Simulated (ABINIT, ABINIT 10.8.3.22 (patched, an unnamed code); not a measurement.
# Li2O (Fm-3m): G0W0 on several meshes in ABINIT

Wanted: mesh dependence and cost of G0W0 for Li2O (Fm-3m).

Method: LDA and many-body steps on it, plane waves, in ABINIT 10.8.3.22 (patched build).

## Step 1: Starting point

It takes space group Fm-3m (No. 225, cubic). Conventional cell: a = 4.610 Å, b = 4.610 Å, c = 4.610 Å, α = 90.00°, β = 90.00°, γ = 90.00°. Li has 4 O at 2.00 Å nearest. Nearest to O lie 8 Li at 2.00 Å. Farther neighbours and most contacts between anions are not listed.

Coordinates:

```cif
data_structure
_symmetry_space_group_name_H-M 'Fm-3m'
_symmetry_Int_Tables_number 225
_cell_length_a 4.6100
_cell_length_b 4.6100
_cell_length_c 4.6100
_cell_angle_alpha 90.000
_cell_angle_beta 90.000
_cell_angle_gamma 90.000
_cell_volume 97.97
loop_
_atom_site_label
_atom_site_type_symbol
_atom_site_symmetry_multiplicity
_atom_site_Wyckoff_symbol
_atom_site_fract_x
_atom_site_fract_y
_atom_site_fract_z
_atom_site_occupancy
Li1 Li 8 c 0.25000 0.75000 0.75000 1
O1 O 4 a 0.00000 0.00000 0.00000 1
```

The cell and positions come from the Crystallography Open Database and are kept as given unless a step says otherwise.

## Step 2: Empty states on the mesh, 4×4×4 mesh, 85 bands

This step: ABINIT 10.8.3.22 (patched build); DFT, LDA, plane waves, norm-conserving pseudopotentials.

The sums over transitions need many empty states on a uniform mesh; this step solves for them.

The input, run.abi:

```
acell 3*1.0 Angstrom
rprim 
  0.000000000000 2.305000000000 2.305000000000
  2.305000000000 0.000000000000 2.305000000000
  2.305000000000 2.305000000000 0.000000000000
ntypat 2
znucl 3 8
natom 3
typat 1 1 2
xred 
  0.250000000000 0.250000000000 0.250000000000
  0.750000000000 0.750000000000 0.750000000000
  0.000000000000 0.000000000000 0.000000000000
pp_dirpath "pseudos"
pseudos "Li.upf, O.upf"
ecut 36
ngkpt 4 4 4
nshiftk 1
shiftk 0 0 0
kptopt 1
chksymbreak 0
iscf -2
irdden 1
istwfk *1
nband 85
nbdbuf 6
tolwfr 1e-09
nstep 60
prtvol 0
indata_prefix "in"
outdata_prefix "out"
tmpdata_prefix "tmp"
```

Command:

```bash
abinit run.abi > log
```

Numbers of over 12 decimals in the logs are rounded to 6 here.

Output:

```text
.Version 10.8.3.22 of ABINIT. v10.8.2 released Aug 2026.

 Symmetries : space group Fm -3 m (#225); Bravais cF (face-center cubic)
[... echo of the input left out ...]
== DATASET  1 ==================================================================
-   mpi_nproc: 1, omp_nthreads: -1 (-1 if OMP is not activated)

--- !DatasetInfo
iteration_state: {dtset: 1, }
dimensions: {natom: 3, nkpt: 8, mband: 85, nsppol: 1, nspinor: 1, nspden: 1, mpw: 1724, }
cutoff_energies: {ecut:  36.0, pawecutdg:  -1.0, }
[...]
3.77646    3.77646    3.86416    3.86416    3.86416    4.15636    4.15636    4.15636
   4.18304    4.44255    4.44255    4.52876    4.52876    4.52876    4.53340    4.53340
   4.53340    4.59619    4.59619    4.59620    4.60237
 prteigrs : prtvol=0 or 1, do not print more k-points.

== END DATASET(S) ==============================================================
================================================================================

 -outvars: echo values of variables after computation  --------
            nband          85
             nkpt           8
          spgroup         225
 [... the other variables as echoed above ...]

 Calculation completed.
```

Run time: 22 s. Hardware: 1 MPI rank of Intel Xeon Platinum 8375C at 2.90GHz (Ice Lake), shared host; peak memory 0.07 GiB.

Numbers from this step:

```yaml
gap: 4.840 eV
k_of_the_valence_top: 0, 0, 0
k_of_the_conduction_bottom: 0.5, 0.5, 0
least_direct_gap: 5.306 eV
k_points_computed: 8
lowest_point_of_the_top_converged_band_above_the_valence_top: 109.9971 eV
```

On this mesh the gap is 4.840 eV.

The density comes from a self-consistent run that is not shown.

## Step 3: Screening, 4×4×4 mesh, 35 bands, screening to 141.5 eV

The RPA dielectric matrix is built and inverted for each q.

This step: RPA screening on LDA, plane waves, norm-conserving pseudopotentials.

Changes to run.abi since step 2:

```diff
@@ -21,10 +21,11 @@
 chksymbreak 0
-iscf -2
-irdden 1
 istwfk *1
-nband 85
-nbdbuf 6
-tolwfr 1e-09
-nstep 60
-prtvol 0
+occopt 1
+irdwfk 1
+optdriver 3
+nband 35
+ecuteps 5.2
+inclvkb 2
+awtr 1
+symchi 1
 indata_prefix "in"
```

Command:

```bash
abinit run.abi > log
```

Output:

```text
.Version 10.8.3.22 of ABINIT. v10.8.2 released Aug 2026.

 Symmetries : space group Fm -3 m (#225); Bravais cF (face-center cubic)
[... echo of the input left out ...]
== DATASET  1 ==================================================================
-   mpi_nproc: 1, omp_nthreads: -1 (-1 if OMP is not activated)

--- !DatasetInfo
iteration_state: {dtset: 1, }
dimensions: {natom: 3, nkpt: 8, mband: 35, nsppol: 1, nspinor: 1, nspden: 1, mpw: 1724, }
cutoff_energies: {ecut:  36.0, pawecutdg:  -1.0, }
electrons: {nelect:   1.20000000E+01, charge:   0.00000000E+00, occopt:   1.00000000E+00, tsmear:   1.00000000E-02, }

 SCREENING: Calculation of the susceptibility and dielectric matrices

 Based on a program developped by R.W. Godby, V. Olevano, G. Onida, and L. Reining.
 Incorporated in ABINIT by V. Olevano, G.-M. Rignanese, and M. Torrent.
.Using double precision arithmetic ; gwpc =  8

[... cell and pseudopotentials left out ...]
--------------------------------------------------------------------------------

 ==== K-mesh for the wavefunctions ====
 Number of points in the irreducible wedge :     8
[... list of points left out ...]
 Together with 48 symmetry operations and time-reversal symmetry
 yields    64 points in the full Brillouin Zone.

 ==== Q-mesh for the screening function ====
 Number of points in the irreducible wedge :     8
[... list of points left out ...]
 Together with 48 symmetry operations and time-reversal symmetry
 yields    64 points in the full Brillouin Zone.

 setmesh: FFT mesh size selected  =    24x   24x   24
          total number of points  =        13824

 vcoul_init : cutoff-mode = AUXILIARY_FUNCTION
 q-points for optical limit:   1
     1)      0.000010    0.000020    0.000030

- screening: taking advantage of time-reversal symmetry
- Maximum band index for partially occupied states nbvw = 6
- Remaining bands to be divided among processors   nbcw = 29
- Number of bands treated by each node ~29

 Number of electrons calculated from density =   12.0000; Expected =   12.0000
 average of density, n =  0.072601
 r_s =    1.4870
 omega_plasma =   25.9912 [eV]

 calculating chi0 at frequencies [eV] :
  1    0.000000E+00    0.000000E+00
  2    0.000000E+00    2.599121E+01

--------------------------------------------------------------------------------
  q-point number  1        q = ( 0.000000, 0.000000, 0.000000) [r.l.u.]
--------------------------------------------------------------------------------
[... chi0 elements left out ...]
 For q-point:  0.000010 0.000020 0.000030
  dielectric constant =   2.8325
  dielectric constant without local fields =   3.0831

  Average fulfillment of the sum rule on Im[epsilon] for q-point    1 :     48.61  [%]
[... wings left out ...]
  q-point number  2        q = ( 0.250000, 0.000000, 0.000000) [r.l.u.]
--------------------------------------------------------------------------------
[... chi0 elements left out ...]
  Average fulfillment of the sum rule on Im[epsilon] for q-point    2 :     68.05  [%]

 [... 6 further q-points ...]
```

Elapsed: 6.5 s, on 1 MPI rank; peak memory 0.13 GiB.

This step gave:

```yaml
eps_infinity_with_local_fields_on_this_mesh_along_the_program_s_q_direction: 2.833
the_same_without_local_fields: 3.083
plasma_frequency: 25.99 eV
plane_waves_in_the_screening_matrix: 89
```

Local fields lower ε∞ by 8 %. On a Γ-centred mesh this coarse the value itself is usually too large, while a short band sum pulls it down.

## Step 4: 4×4×4

The self-energy is evaluated for the states that the input lists, and the levels follow from it, in one-shot runs by the linearised quasiparticle equation.

This step: G0W0 on LDA, plane waves, norm-conserving pseudopotentials.

Changes to run.abi since step 3:

```diff
@@ -24,8 +24,17 @@
 irdwfk 1
-optdriver 3
+optdriver 4
 nband 35
+gwcalctyp 0
+ecutsigx 36
+symsigma 1
+nkptgw 2
+kptgw 
+  0.0000000000 0.0000000000 0.0000000000
+  0.5000000000 0.5000000000 0.0000000000
+bdgw 
+  4 10
+  5 9
 ecuteps 5.2
-inclvkb 2
-awtr 1
-symchi 1
+irdscr 1
+ppmodel 1
 indata_prefix "in"
```

Command:

```bash
abinit run.abi > log
```

Output:

```text
.Version 10.8.3.22 of ABINIT. v10.8.2 released Aug 2026.

 Symmetries : space group Fm -3 m (#225); Bravais cF (face-center cubic)
[... echo of the input left out ...]
== DATASET  1 ==================================================================
-   mpi_nproc: 1, omp_nthreads: -1 (-1 if OMP is not activated)

--- !DatasetInfo
iteration_state: {dtset: 1, }
dimensions: {natom: 3, nkpt: 8, mband: 35, nsppol: 1, nspinor: 1, nspden: 1, mpw: 1724, }
cutoff_energies: {ecut:  36.0, pawecutdg:  -1.0, }
electrons: {nelect:   1.20000000E+01, charge:   0.00000000E+00, occopt:   1.00000000E+00, tsmear:   1.00000000E-02, }

 SIGMA: Calculation of the GW corrections

 Based on a program developped by R.W. Godby, V. Olevano, G. Onida, and L. Reining.
 Incorporated in ABINIT by V. Olevano, G.-M. Rignanese, and M. Torrent.
.Using double precision arithmetic ; gwpc =  8

[... cell and pseudopotentials left out ...]
--------------------------------------------------------------------------------

 ==== K-mesh for the wavefunctions ====
 Number of points in the irreducible wedge :     8
[... list of points left out ...]
 Together with 48 symmetry operations and time-reversal symmetry
 yields    64 points in the full Brillouin Zone.

 ==== Q-mesh for screening function ====
 Number of points in the irreducible wedge :     8
[... list of points left out ...]
 Together with 48 symmetry operations and time-reversal symmetry
 yields    64 points in the full Brillouin Zone.

 vcoul_init : cutoff-mode = AUXILIARY_FUNCTION
 q-points for optical limit:   1
     1)      0.000010    0.000020    0.000030
 setmesh: FFT mesh size selected  =    36x   36x   36
          total number of points  =        46656

 Number of electrons calculated from density =   12.0000; Expected =   12.0000
 average of density, n =  0.072601
 r_s =    1.4870
 omega_plasma =   25.9912 [eV]

 === KS Band Gaps ===
  >>>> For spin  1
   Minimum direct gap =   5.3066 [eV], located at k-point      :   0.0000  0.0000  0.0000
   Fundamental gap    =   4.8404 [eV], Top of valence bands at :   0.0000  0.0000  0.0000
                                       Bottom of conduction at :   0.5000  0.5000  0.0000
 SIGMA fundamental parameters:
 PLASMON POLE MODEL  1
 number of plane-waves for SigmaX                 1687
 number of plane-waves for SigmaC and W             89
 number of plane-waves for wavefunctions          1687
 number of bands                                    35
 number of independent spin polarizations            1
 number of spinorial components                      1
 number of k-points in IBZ                           8
 number of q-points in IBZ                           8
 number of symmetry operations                      48
 number of k-points in BZ                           64
 number of q-points in BZ                           64
 number of frequencies for dSigma/dE                 9
 frequency step for dSigma/dE [eV]                0.25
 number of omega for Sigma on real axis              0
 max omega for Sigma on real axis  [eV]           0.00
 zcut for avoiding poles [eV]                     0.10

 EPSILON^-1 parameters (SCR file):
 dimension of the eps^-1 matrix on file             89
 dimension of the eps^-1 matrix used                89
 number of plane-waves for wavefunctions          1687
 number of bands                                    35
 number of q-points in IBZ                           8
 number of frequencies                               2
 number of real frequencies                          1
 number of imag frequencies                          1

 matrix elements of self-energy operator (all in [eV])

 Perturbative Calculation

--- !SelfEnergy_ee
iteration_state: {dtset: 1, }
kpoint     : [   0.000,    0.000,    0.000, ]
spin       : 1
KS_gap     :    5.307
QP_gap     :    7.714
Delta_QP_KS:    2.408
data: !SigmaeeData |
     Band     E0 <VxcDFT>   SigX SigC(E0)      Z dSigC/dE  Sig(E)    E-E0       E
        4   0.575 -19.074 -24.686   4.251   0.790  -0.265 -20.149  -1.076  -0.500
        5   0.575 -19.074 -24.686   4.251   0.790  -0.265 -20.149  -1.076  -0.500
        6   0.575 -19.074 -24.686   4.251   0.790  -0.265 -20.149  -1.076  -0.500
        7   5.882 -10.964  -6.079  -3.312   0.847  -0.180  -9.632   1.332   7.214
        8  12.234  -9.780  -3.533  -3.784   0.858  -0.166  -7.667   2.113  14.347
        9  12.234  -9.780  -3.533  -3.784   0.858  -0.166  -7.667   2.113  14.347
[...]
--- !SelfEnergy_ee
iteration_state: {dtset: 1, }
kpoint     : [   0.500,    0.500,    0.000, ]
spin       : 1
KS_gap     :    6.272
QP_gap     :    8.888
Delta_QP_KS:    2.615
data: !SigmaeeData |
     Band     E0 <VxcDFT>   SigX SigC(E0)      Z dSigC/dE  Sig(E)    E-E0       E
[...]
7   5.416  -8.711  -3.876  -3.274   0.859  -0.164  -7.369   1.342   6.758
        8  13.891 -12.976  -5.959  -4.215   0.813  -0.230 -10.698   2.278  16.169
        9  13.891 -12.976  -5.959  -4.215   0.813  -0.230 -10.698   2.278  16.169

== END DATASET(S) ==============================================================
================================================================================

 -outvars: echo values of variables after computation  --------
           etotal      0.0000000000E+00
            nband          35
             nkpt           8
          spgroup         225
 [... the other variables as echoed above ...]

 Calculation completed.
```

Wall time 3.8 s (1 MPI rank); peak memory 0.14 GiB.

Numbers from this step:

| Property | Result |
| --- | --- |
| G0W0 gap on the points computed | 7.258 eV |
| starting gap on the mesh | 4.840 eV |
| k of the valence top | 0, 0, 0 |
| k of the conduction bottom | 0.5, 0.5, 0 |
| Z at the valence top | 0.79 |
| Z at the conduction bottom | 0.859 |
| least direct G0W0 gap on the computed points | 7.714 eV |

The gap on the mesh goes from 4.84 eV to 7.26 eV, a correction of +2.42 eV.

## Step 5: Empty states on the mesh, 6×6×6 mesh, 39 bands

This step: DFT, LDA, plane waves, norm-conserving pseudopotentials.

Changes to run.abi since step 4:

```diff
@@ -16,3 +16,3 @@
 ecut 36
-ngkpt 4 4 4
+ngkpt 6 6 6
 nshiftk 1
@@ -21,20 +21,10 @@
 chksymbreak 0
+iscf -2
+irdden 1
 istwfk *1
-occopt 1
-irdwfk 1
-optdriver 4
-nband 35
-gwcalctyp 0
-ecutsigx 36
-symsigma 1
-nkptgw 2
-kptgw 
-  0.0000000000 0.0000000000 0.0000000000
-  0.5000000000 0.5000000000 0.0000000000
-bdgw 
-  4 10
-  5 9
-ecuteps 5.2
-irdscr 1
-ppmodel 1
+nband 39
+nbdbuf 4
+tolwfr 1e-09
+nstep 60
+prtvol 0
 indata_prefix "in"
```

Command:

```bash
abinit run.abi > log
```

Output:

```text
.Version 10.8.3.22 of ABINIT. v10.8.2 released Aug 2026.

 Symmetries : space group Fm -3 m (#225); Bravais cF (face-center cubic)
[... echo of the input left out ...]
== DATASET  1 ==================================================================
-   mpi_nproc: 1, omp_nthreads: -1 (-1 if OMP is not activated)

--- !DatasetInfo
iteration_state: {dtset: 1, }
dimensions: {natom: 3, nkpt: 16, mband: 39, nsppol: 1, nspinor: 1, nspden: 1, mpw: 1724, }
cutoff_energies: {ecut:  36.0, pawecutdg:  -1.0, }
[...]
1.03605    1.03605    1.04509    1.20495    1.72840    1.72840    1.72840    1.80955
   1.80955    1.86131    1.86131    1.86131    1.93558    1.93558    1.93558    2.15627
   2.15627    2.15627    2.17348    2.48567    2.48670    2.49227    2.49699
 prteigrs : prtvol=0 or 1, do not print more k-points.

== END DATASET(S) ==============================================================
================================================================================

 -outvars: echo values of variables after computation  --------
            nband          39
             nkpt          16
          spgroup         225
 [... the other variables as echoed above ...]

 Calculation completed.
```

Run time: 14 s. Hardware: 1 MPI rank; peak memory 0.07 GiB.

This step gave:

```yaml
gap: 4.840 eV
k_of_the_valence_top: 0, 0, 0
k_of_the_conduction_bottom: 0.5, 0.5, 0
least_direct_gap: 5.306 eV
k_points_computed: 16
lowest_point_of_the_top_converged_band_above_the_valence_top: 56.5548 eV
```

On this mesh the gap is 4.840 eV.

(Continued in part 2 of 2.)

[Paths, hosts, dates, memory and timing lines, banners, echoed tables and standing remarks are left out of the program output.]

[Logs are printed without paths, hosts, clocks, repeated set-up lines and the standing remarks that a program may print on its own settings, such as how far it seeks lower states.]

[Runs of the session that timed out or met a known fault of the program may be left out.]

[Hosts, paths, dates, database ids (printed as entryN), source tags and the programs' standing remarks are cut or masked in the printed files.]

[G0W0 gaps are taken among the corrected bands and points alone; a level outside them can change the order at an edge.]

[Where the unnamed code stands beside ABINIT at settings called matched, ABINIT's density can come from a denser mesh and the files from another edition; pairs whose starting gaps differed by over 0.03 eV were left out, so agreement reads better than it is.]
